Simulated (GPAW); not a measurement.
# Cu K-edge XANES of Cu3N (Pm-3m)

Aim: the near-edge shape at the Cu K edge of Cu3N (Pm-3m), and what the core hole does to it.

Main program and level: GPAW 26.7.0; X-ray absorption from dipole matrix elements to empty bands, plane-wave PAW PBE.

The database entry behind the starting cell differs from later determinations by our own check (0.1 to 0.3 % short, probably kX units), so it need not match the best structure at ambient conditions.

### Step 1. Set-up

It takes space group Pm-3m (No. 221, cubic). Conventional cell: a = 3.807 Å, b = 3.807 Å, c = 3.807 Å, α = 90.00°, β = 90.00°, γ = 90.00°. Nearest to Cu lie 2 N at 1.90 Å. Nearest to N lie 6 Cu at 1.90 Å. Farther neighbours and most contacts between anions are not listed.

Coordinates:

```cif
data_structure
_symmetry_space_group_name_H-M 'Pm-3m'
_symmetry_Int_Tables_number 221
_cell_length_a 3.8070
_cell_length_b 3.8070
_cell_length_c 3.8070
_cell_angle_alpha 90.000
_cell_angle_beta 90.000
_cell_angle_gamma 90.000
_cell_volume 55.18
loop_
_atom_site_label
_atom_site_type_symbol
_atom_site_symmetry_multiplicity
_atom_site_Wyckoff_symbol
_atom_site_fract_x
_atom_site_fract_y
_atom_site_fract_z
_atom_site_occupancy
Cu1 Cu 3 d 0.00000 0.00000 0.50000 1
N1 N 1 a 0.00000 0.00000 0.00000 1
```

### Step 2. The field without a hole

The ground state comes first: it tells whether the system has a gap, which decides how the excited electron is treated.

scf.py

```python
import numpy as np
from ase import Atoms
from ase.parallel import parprint, paropen
from gpaw import GPAW, PW, FermiDirac, Mixer, MixerDif, setup_paths
from gpaw.test import gen
setup_paths.insert(0, '.')
gen('Cu', name='nch1s', xcname='PBE', corehole=(1, 0, 0), write_xml=True)
from gpaw.mpi import world
world.barrier()

atoms = Atoms('Cu3N',
    cell=[[3.807, 0, 0],
     [0, 3.807, 0],
     [0, 0, 3.807]],
    scaled_positions=[[0, 0, 0.5],
     [0, 0.5, 0],
     [0.5, 0, 0],
     [0, 0, 0]],
    pbc=True)
atoms.calc = calc = GPAW(legacy_gpaw=True, mode=PW(500), xc='PBE', setups={0: 'nch1s'},
    kpts={'size': (7, 7, 7), 'gamma': True}, occupations=FermiDirac(0.05),
    charge=0, mixer=Mixer(0.1, 5, 50), maxiter=150,
    convergence={'density': 0.0001}, txt='scf.txt')
energy = atoms.get_potential_energy() + calc.get_reference_energy()
ef = calc.get_fermi_level()
out = dict(energy=energy, fermi=ef, forces=atoms.get_forces().tolist())
parprint(f'all-electron energy {energy:.4f} eV, Fermi level {ef:.4f} eV')
ev = np.array([[calc.get_eigenvalues(k, s) for k in range(len(calc.get_ibz_k_points()))] for s in range(calc.get_number_of_spins())])
out['homo'], out['lumo'], out['counts'] = ev[ev < ef].max(), ev[ev > ef].min(), sorted(set((ev < ef).sum((0, 2)).tolist()))
out['filled'] = (ev[:, 0] < ef).sum(1).tolist()
import json
with paropen('out.json', 'w') as f:
    json.dump(out, f)
```

The run is started by

```console
$ OMP_NUM_THREADS=1 mpirun -n 4 gpaw python scf.py
```

Numbers of over 12 decimals in the logs are rounded to 6 here.

What it wrote:

```text
Input parameters:
  convergence: {density: 0.0001}
  kpts: {gamma: True,
         size: (7, 7, 7)}
  maxiter: 150
  mixer: {backend: pulay,
          beta: 0.1,
          method: separate,
          nmaxold: 5,
          weight: 50}
  mode: {ecut: 500.0,
         name: pw}
  occupations: {fixmagmom: False,
                name: fermi-dirac,
                width: 0.05}
  setups: {0: nch1s}
  xc: PBE

Initialize ...

[... PAW data sets ...]

Reference energy: -136546.077701  # eV

Spin-paired calculation

[... convergence settings ...]
Symmetries present (total): 16
  [... symmetry matrices ...]

343 k-points: 7 x 7 x 7 Monkhorst-Pack grid
40 k-points in the irreducible part of the Brillouin zone
       k-points in crystal coordinates                weights
   0:     0.00000000    0.00000000    0.00000000          1/343
   1:     0.00000000    0.00000000    0.14285714          2/343
   2:     0.00000000    0.00000000    0.28571429          2/343
   3:     0.00000000    0.00000000    0.42857143          2/343
   4:     0.14285714    0.00000000    0.00000000          4/343
   5:     0.14285714    0.00000000    0.14285714          8/343
   6:     0.14285714    0.00000000    0.28571429          8/343
   7:     0.14285714    0.00000000    0.42857143          8/343
   8:     0.14285714    0.14285714    0.00000000          4/343
   9:     0.14285714    0.14285714    0.14285714          8/343
          ...
  39:     0.42857143    0.42857143    0.42857143          8/343

Wave functions: Plane wave expansion
  Cutoff energy: 500.000 eV
  Number of coefficients (min, max): 1365, 1418
  Pulay-stress correction: 0.000000 eV/Ang^3 (de/decut=0.000000)
  Using FFTW library
  Wavefunction extrapolation:
    Improved wavefunction reuse through dual PAW basis

Occupation numbers: Fermi-Dirac:
  width: 0.0500  # eV

Eigensolver
   Davidson(niter=2)

Densities:
  Coarse grid: 20*20*20 grid
  Fine grid: 40*40*40 grid
  Total Charge: 0.000000

Density mixing:
  Method: separate
  Backend: pulay
  Linear mixing parameter: 0.1
  old densities: 5
  Width of damping distribution: 1.1
  Damping of long wavelength oscillations: 50

[... Hamiltonian set-up ...]
Number of atoms: 4
Number of atomic orbitals: 31
Number of bands in calculation: 27
Number of valence electrons: 38
Bands to converge: occupied

... initialized

Initializing position-dependent things.

Density initialized from atomic densities
Creating initial wave functions:
  27 bands from LCAO basis set

Positions:
   0 Cu     0.000000    0.000000    1.903500    ( 0.0000,  0.0000,  0.0000)
   1 Cu     0.000000    1.903500    0.000000    ( 0.0000,  0.0000,  0.0000)
   2 Cu     1.903500    0.000000    0.000000    ( 0.0000,  0.0000,  0.0000)
   3 N      0.000000    0.000000    0.000000    ( 0.0000,  0.0000,  0.0000)

Unit cell:
           periodic     x           y           z      points  spacing
  1. axis:    yes    3.807000    0.000000    0.000000    20     0.1903
  2. axis:    yes    0.000000    3.807000    0.000000    20     0.1903
  3. axis:    yes    0.000000    0.000000    3.807000    20     0.1903

  Lengths:   3.807000   3.807000   3.807000
  Angles:   90.000000  90.000000  90.000000

Effective grid spacing dv^(1/3) = 0.1903

iter:   1   -21.853489
iter:   2   -18.876146   -1.40  -1.19
iter:   3   -17.674746   -1.28  -1.43
iter:   4   -17.578537   -2.14  -1.70
iter:   5   -17.553063   -3.41  -1.89
iter:   6   -17.527562   -2.95  -2.02
iter:   7   -17.527013   -4.00  -3.00
iter:   8   -17.526962c  -4.79  -3.13
iter:   9   -17.526947c  -4.43  -3.08
iter:  10   -17.526944c  -6.02  -3.74
iter:  11   -17.526948c  -6.62  -3.94
iter:  12   -17.526947c  -7.61c -4.09c

Converged after 12 iterations.

Dipole moment: (0.000000, -0.000000, -0.000000) |e|*Ang

Energy contributions relative to reference atoms: (reference = -136546.077701)

Kinetic:        -19.247178
Potential:      +12.748569
External:        +0.000000
XC:             -11.164030
Entropy (-ST):   -0.000009
Local:           +0.135697
SIC:             +0.000000
--------------------------
Free energy:    -17.526951
Extrapolated:   -17.526947

Showing only first 2 kpts
 Kpt  Band  Eigenvalues  Occupancy
  0    17      3.70293    2.00000
  0    18      3.75207    2.00000
  0    19      6.52643    0.00000
  0    20     10.85322    0.00000

  1    17      3.76275    2.00000
  1    18      3.76275    2.00000
  1    19      6.75411    0.00000
  1    20     10.00612    0.00000

Fermi level: 5.80603

Gap: 0.977 eV
Transition (v -> c):
  (s=0, k=39, n=18, [0.43, 0.43, 0.43]) -> (s=0, k=27, n=19, [0.43, 0.00, 0.43])
Direct/indirect transitions are different
Direct gap: 1.364 eV
Transition at: (s=0, k=35, n=18, [0.43, 0.29, 0.43])

Forces in eV/Ang:
  0 Cu   -0.00000   -0.00000    0.00000
  1 Cu    0.00000   -0.00000    0.00000
  2 Cu   -0.00000    0.00000    0.00000
  3 N     0.00000    0.00000    0.00000
Scalar-relativistic atomic PBE calculation for Cu (Copper, Z=29)
Core hole in 1s state (1s occupation: 2.0)
600 radial gridpoints.
|------------------------------------------------|
|------------------------------------------------|
[... the atom generator's iteration count ...]

Energy contributions:
-------------------------
Kinetic:    +1678.611141
XC:           -67.527614
Potential:  -3265.591404
-------------------------
Total:      -1654.507877

state      eigenvalue         ekin         rmax
-----------------------------------------------
1s^2.0 :  -325.121997   419.986041        0.034
2s^2.0 :   -39.032692    78.951233        0.197
2p^6.0 :   -33.699602    76.932155        0.158
3s^2.0 :    -4.213622    17.275202        0.613
3p^6.0 :    -2.651474    15.140742        0.619
3d^10.0:    -0.185175     9.262459        0.603
4s^1.0 :    -0.169359     1.124220        2.272
4p^0.0 :    -0.025646     0.342859        3.660
-----------------------------------------------
(units: Bohr and Hartree)

Generating PAW setup
Kinetic energy of the core from tauc = 1599.969938459646
Cutoffs:
rc(s)=2.200
rc(p)=2.200
rc(d)=2.000
rc(vbar)=1.800
rc(comp)=2.000
rc(nct)=2.200

Kinetic energy of the core states: 1584.862336
Charge: 0.0
Core electrons: 18.0
Valence electrons: 11.0
Pseudo-core charge: 0.379143
Shape function alpha=2.500
Pseudo-electron charge 4.194501
state    eigenvalue         norm
--------------------------------
4s(1) :    -0.169359     1.055123
*s    :     0.830641
4p(0) :    -0.025646     1.001365
*p    :     0.974354
3d(10):    -0.185175     0.276023
*d    :     0.814825
--------------------------------

Diagonalizing with gridspacing h=0.050

state   all-electron     PAW
-------------------------------
4s:      -0.169359    -0.169444
4p:      -0.025646    -0.025509
3d:      -0.185175    -0.185614
*f:                    0.070264
-------------------------------
all-electron energy -136563.6046 eV, Fermi level 5.8060 eV
```

It took 8.5 s on 4 MPI ranks of Arm Neoverse V2, shared host; peak memory 0.19 GiB; 34 s of CPU time.

The mesh shows a gap of 0.98 eV, so the hole is first treated in a charged cell, without the excited electron.

### Step 3. Spectrum without a core hole, Cu atom 1

This cheap baseline ignores the attraction of the hole: it shows the absorber's empty states as they are in the ground state. The data set with a hole of occupation 0 only carries the core orbital.

The absorber has 2 N at 1.90 Å (linear, site symmetry 4/mmm).

xas.py

```python
import numpy as np
from ase import Atoms
from ase.parallel import parprint, paropen
from gpaw import GPAW, PW, FermiDirac, Mixer, MixerDif, setup_paths
from gpaw.test import gen
setup_paths.insert(0, '.')
gen('Cu', name='nch1s', xcname='PBE', corehole=(1, 0, 0), write_xml=True)
from gpaw.mpi import world
world.barrier()

atoms = Atoms('Cu3N',
    cell=[[3.807, 0, 0],
     [0, 3.807, 0],
     [0, 0, 3.807]],
    scaled_positions=[[0, 0, 0.5],
     [0, 0.5, 0],
     [0.5, 0, 0],
     [0, 0, 0]],
    pbc=True)
atoms.calc = calc = GPAW(legacy_gpaw=True, mode=PW(500), xc='PBE', setups={0: 'nch1s'},
    kpts={'size': (7, 7, 7), 'gamma': True}, occupations=FermiDirac(0.02),
    charge=0, mixer=Mixer(0.1, 5, 50), maxiter=150,
    convergence={'density': 0.0001}, txt='scf.txt')
energy = atoms.get_potential_energy() + calc.get_reference_energy()
ef = calc.get_fermi_level()
out = dict(energy=energy, fermi=ef, forces=atoms.get_forces().tolist())
parprint(f'all-electron energy {energy:.4f} eV, Fermi level {ef:.4f} eV')
ev = np.array([[calc.get_eigenvalues(k, s) for k in range(len(calc.get_ibz_k_points()))] for s in range(calc.get_number_of_spins())])
out['homo'], out['lumo'], out['counts'] = ev[ev < ef].max(), ev[ev > ef].min(), sorted(set((ev < ef).sum((0, 2)).tolist()))
out['filled'] = (ev[:, 0] < ef).sum(1).tolist()

from ase.units import Ha
from gpaw.xas import dipole_matrix_elements
nb = int(calc.get_number_of_electrons() / 2) + 36
top = nb
nscf = calc.fixed_density(kpts={'size': (5, 5, 5), 'gamma': True},
    convergence={'eigenstates': 1.0}, txt='nscf.txt')
nscf.diagonalize_full_hamiltonian(nbands=nb)
cell = atoms.cell.array
ops = [cell.T @ U.T @ np.linalg.inv(cell.T) for U in nscf.wfs.kd.symmetry.op_scc]
filled = [19]  # bands filled in the ground state, by spin
E = np.arange(-25, 34, 0.1)
fwhm = np.interp(E, [4, 25], [1.55, 3.5])
Y, X, zero, highest = 0, 0, 1e9, 1e9
for spin in range(nscf.get_number_of_spins()):
    wfs = nscf.wfs
    A = dipole_matrix_elements(wfs.setups[0])
    eps = np.zeros((wfs.kd.nibzkpts, nb))
    d = np.zeros((3, A.shape[1], wfs.kd.nibzkpts, nb), complex)
    for kpt in wfs.kpt_u:
        if kpt.s == spin and 0 in kpt.P_ani:
            eps[kpt.k] = kpt.eps_n * Ha
            d[:, :, kpt.k] = (kpt.weight * wfs.nspins / 2) ** 0.5 * np.inner(A, kpt.P_ani[0])
    world.sum(eps)
    world.sum(d)
    T = np.einsum('amkn,bmkn->abkn', d, d.conj()).real
    T = sum(np.einsum('ai,ijkn,bj->abkn', R, T, R) for R in ops) / len(ops)
    empty = np.ones_like(eps, bool) & (np.arange(nb) >= filled[spin])
    zero, highest = min(zero, eps[empty].min()), min(highest, eps[:, top - 1].min())
    lines = [(eps, T, empty)] if spin == 0 else lines + [(eps, T, empty)]
for eps, T, empty in lines:
    f = np.einsum('aakn->akn', T).reshape(3, -1)
    x = eps.ravel() - zero
    w = np.interp(x, E, fwhm) / 2.35482
    g = np.exp(-0.5 * ((E[:, None] - x) / w) ** 2) / (w * (2 * np.pi) ** 0.5)
    Y = Y + (f * empty.ravel()) @ g.T
    X = X + (f * ~empty.ravel()) @ g.T
out.update(E=E.round(2).tolist(), xas=Y.tolist(), xes=X.tolist(), zero=zero, valid=highest - zero, nk=len(eps), nb=nb)
for i in range(0, len(E), 10):
    parprint(f'{E[i]:7.2f}', *(f'{v:10.3e}' for v in Y[:, i]))
import json
with paropen('out.json', 'w') as f:
    json.dump(out, f)
```

The run is started by

```console
$ OMP_NUM_THREADS=1 mpirun -n 4 gpaw python xas.py
```

What it wrote:

```text
Input parameters:
  convergence: {density: 0.0001}
  kpts: {gamma: True,
         size: (7, 7, 7)}
  maxiter: 150
  mixer: {backend: pulay,
          beta: 0.1,
          method: separate,
          nmaxold: 5,
          weight: 50}
  mode: {ecut: 500.0,
         name: pw}
  occupations: {fixmagmom: False,
                name: fermi-dirac,
                width: 0.02}
  setups: {0: nch1s}
  xc: PBE

Initialize ...

[...]
*d    :     0.814825
--------------------------------

Diagonalizing with gridspacing h=0.050

state   all-electron     PAW
-------------------------------
4s:      -0.169359    -0.169444
4p:      -0.025646    -0.025509
3d:      -0.185175    -0.185614
*f:                    0.070264
-------------------------------
all-electron energy -136563.6047 eV, Fermi level 5.8036 eV
[...]
32.00  1.599e-07  1.599e-07  1.526e-07
  33.00  1.537e-07  1.537e-07  1.582e-07
[key lines of the parts left out:]
Converged after 12 iterations.
Dipole moment: (-0.000000, -0.000000, -0.000000) |e|*Ang
Free energy:    -17.526950
Fermi level: 5.80362
```

Wall time 42 s (4 MPI ranks); peak memory 0.44 GiB; 2.8 min of CPU time.

The Cu K spectrum, Cu atom 1, no core hole (energy from the lowest empty level; intensity scaled to a mean of 1 over the first 20 eV):

| E (eV) | intensity |
| --- | --- |
| -2.0 | 0.00 |
| -1.4 | 0.01 |
| -0.8 | 0.06 |
| -0.2 | 0.20 |
| 0.4 | 0.34 |
| 1.0 | 0.35 |
| 1.6 | 0.38 |
| 2.2 | 0.54 |
| 2.8 | 0.62 |
| 3.4 | 0.54 |
| 4.0 | 0.45 |
| 4.6 | 0.44 |
| 5.2 | 0.58 |
| 5.8 | 0.85 |
| 6.4 | 1.07 |
| 7.0 | 1.12 |
| 7.6 | 1.05 |
| 8.2 | 0.96 |
| 8.8 | 0.92 |
| 9.4 | 0.93 |
| 10.0 | 0.98 |
| 10.6 | 1.04 |
| 11.2 | 1.11 |
| 11.8 | 1.15 |
| 12.4 | 1.15 |
| 13.0 | 1.12 |
| 13.6 | 1.12 |
| 14.2 | 1.16 |
| 14.8 | 1.24 |
| 15.4 | 1.32 |
| 16.0 | 1.40 |
| 16.6 | 1.49 |
| 17.2 | 1.56 |
| 17.8 | 1.57 |
| 18.4 | 1.52 |
| 19.0 | 1.46 |
| 19.6 | 1.44 |
| 20.2 | 1.44 |
| 20.8 | 1.44 |
| 21.4 | 1.43 |
| 22.0 | 1.40 |
| 22.6 | 1.38 |
| 23.2 | 1.34 |
| 23.8 | 1.28 |
| 24.4 | 1.20 |
| 25.0 | 1.12 |
| 25.6 | 1.04 |
| 26.2 | 0.99 |
| 26.8 | 0.95 |
| 27.4 | 0.92 |
| 28.0 | 0.91 |
| 28.6 | 0.90 |
| 29.2 | 0.90 |
| 29.8 | 0.91 |
| 30.4 | 0.92 |
| 31.0 | 0.94 |
| 31.6 | 0.95 |

Main maxima below 30 eV (height): 2.8 eV (0.62), 6.8 eV (1.12), 12.0 eV (1.16) and 17.6 eV (1.58). A K edge sees empty p states on the absorber.

The same matrix elements for filled bands give the Cu K emission of Cu atom 1 (ground-state approximation; energy from the lowest empty level, largest value 1):

| E (eV) | emission |
| --- | --- |
| -24.00 | 0.00 |
| -23.25 | 0.00 |
| -22.50 | 0.00 |
| -21.75 | 0.00 |
| -21.00 | 0.00 |
| -20.25 | 0.00 |
| -19.50 | 0.00 |
| -18.75 | 0.03 |
| -18.00 | 0.19 |
| -17.25 | 0.34 |
| -16.50 | 0.20 |
| -15.75 | 0.04 |
| -15.00 | 0.00 |
| -14.25 | 0.00 |
| -13.50 | 0.00 |
| -12.75 | 0.00 |
| -12.00 | 0.00 |
| -11.25 | 0.00 |
| -10.50 | 0.00 |
| -9.75 | 0.03 |
| -9.00 | 0.19 |
| -8.25 | 0.51 |
| -7.50 | 0.92 |
| -6.75 | 0.93 |
| -6.00 | 0.53 |
| -5.25 | 0.32 |
| -4.50 | 0.50 |
| -3.75 | 0.58 |
| -3.00 | 0.52 |
| -2.25 | 0.52 |
| -1.50 | 0.35 |
| -0.75 | 0.11 |
| 0.00 | 0.01 |
| 0.75 | 0.00 |
| 1.50 | 0.00 |
| 2.25 | 0.00 |
| 3.00 | 0.00 |

Emission maxima: -17.2 eV (0.35), -7.2 eV (1.00) and -4.0 eV (0.59).

### Step 4. Reference energy of the supercell

The photon energy needs a difference of total energies, so the cell and mesh of the coming hole run are first run without a hole.

scf.py: that of step 2 with these lines changed.

```diff
@@ -10,13 +10,25 @@
 
-atoms = Atoms('Cu3N',
-    cell=[[3.807, 0, 0],
-     [0, 3.807, 0],
-     [0, 0, 3.807]],
-    scaled_positions=[[0, 0, 0.5],
-     [0, 0.5, 0],
-     [0.5, 0, 0],
-     [0, 0, 0]],
+atoms = Atoms('Cu12N4',
+    cell=[[3.807, 3.807, 3.807],
+     [-3.807, 3.807, -3.807],
+     [-3.807, 3.807, 3.807]],
+    scaled_positions=[[0, 0.75, 0.25],
+     [0.5, 0.25, 0.25],
+     [0, 0.25, 0.75],
+     [0.5, 0.75, 0.75],
+     [0.25, 0.25, 0],
+     [0.75, 0.75, 0],
+     [0.25, 0.75, 0.5],
+     [0.75, 0.25, 0.5],
+     [0.25, 0, 0.75],
+     [0.75, 0.5, 0.75],
+     [0.25, 0.5, 0.25],
+     [0.75, 0, 0.25],
+     [0, 0, 0],
+     [0.5, 0.5, 0],
+     [0, 0.5, 0.5],
+     [0.5, 0, 0.5]],
     pbc=True)
 atoms.calc = calc = GPAW(legacy_gpaw=True, mode=PW(500), xc='PBE', setups={0: 'nch1s'},
-    kpts={'size': (7, 7, 7), 'gamma': True}, occupations=FermiDirac(0.05),
+    kpts={'size': (4, 4, 4), 'gamma': True}, occupations=FermiDirac(0.02),
     charge=0, mixer=Mixer(0.1, 5, 50), maxiter=150,
```

The run is started by

```console
$ OMP_NUM_THREADS=1 mpirun -n 4 gpaw python scf.py
```

What it wrote:

```text
Input parameters:
  convergence: {density: 0.0001}
  kpts: {gamma: True,
         size: (4, 4, 4)}
  maxiter: 150
  mixer: {backend: pulay,
          beta: 0.1,
          method: separate,
          nmaxold: 5,
          weight: 50}
  mode: {ecut: 500.0,
         name: pw}
  occupations: {fixmagmom: False,
                name: fermi-dirac,
                width: 0.02}
  setups: {0: nch1s}
  xc: PBE

Initialize ...

[...]
*s    :     0.830641
4p(0) :    -0.025646     1.001365
*p    :     0.974354
3d(10):    -0.185175     0.276023
*d    :     0.814825
--------------------------------

Diagonalizing with gridspacing h=0.050

state   all-electron     PAW
-------------------------------
4s:      -0.169359    -0.169444
4p:      -0.025646    -0.025509
3d:      -0.185175    -0.185614
*f:                    0.070264
-------------------------------
all-electron energy -546254.3902 eV, Fermi level 5.6446 eV
[key lines of the parts left out:]
Converged after 13 iterations.
Dipole moment: (-0.000000, -0.000000, -0.000000) |e|*Ang
Free energy:    -70.081537
Fermi level: 5.64464
```

Elapsed: 64 s, on 4 MPI ranks; peak memory 0.37 GiB.

Reference energy: -546254.390 eV with the cores included.

(Part 1 of 2 ends here.)

[Banner, clock and machine lines of the logs are left out without a mark of their own.]

[Logs are printed without paths, hosts, clocks, repeated set-up lines and the standing remarks that a program may print on its own settings, such as how far it seeks lower states.]

[Hosts, paths, dates, database ids (printed as entryN), source tags and the programs' standing remarks are cut or masked in the printed files.]

[Lists of maxima count a maximum above −3 eV only where it reaches 4 % of the highest in the window and stands out from its surroundings by 2 % of it (1.5 % where it reaches 55 %); shoulders and weaker maxima are passed over, and of the rest the first, up to two pre-edge ones and the few strongest are named.]
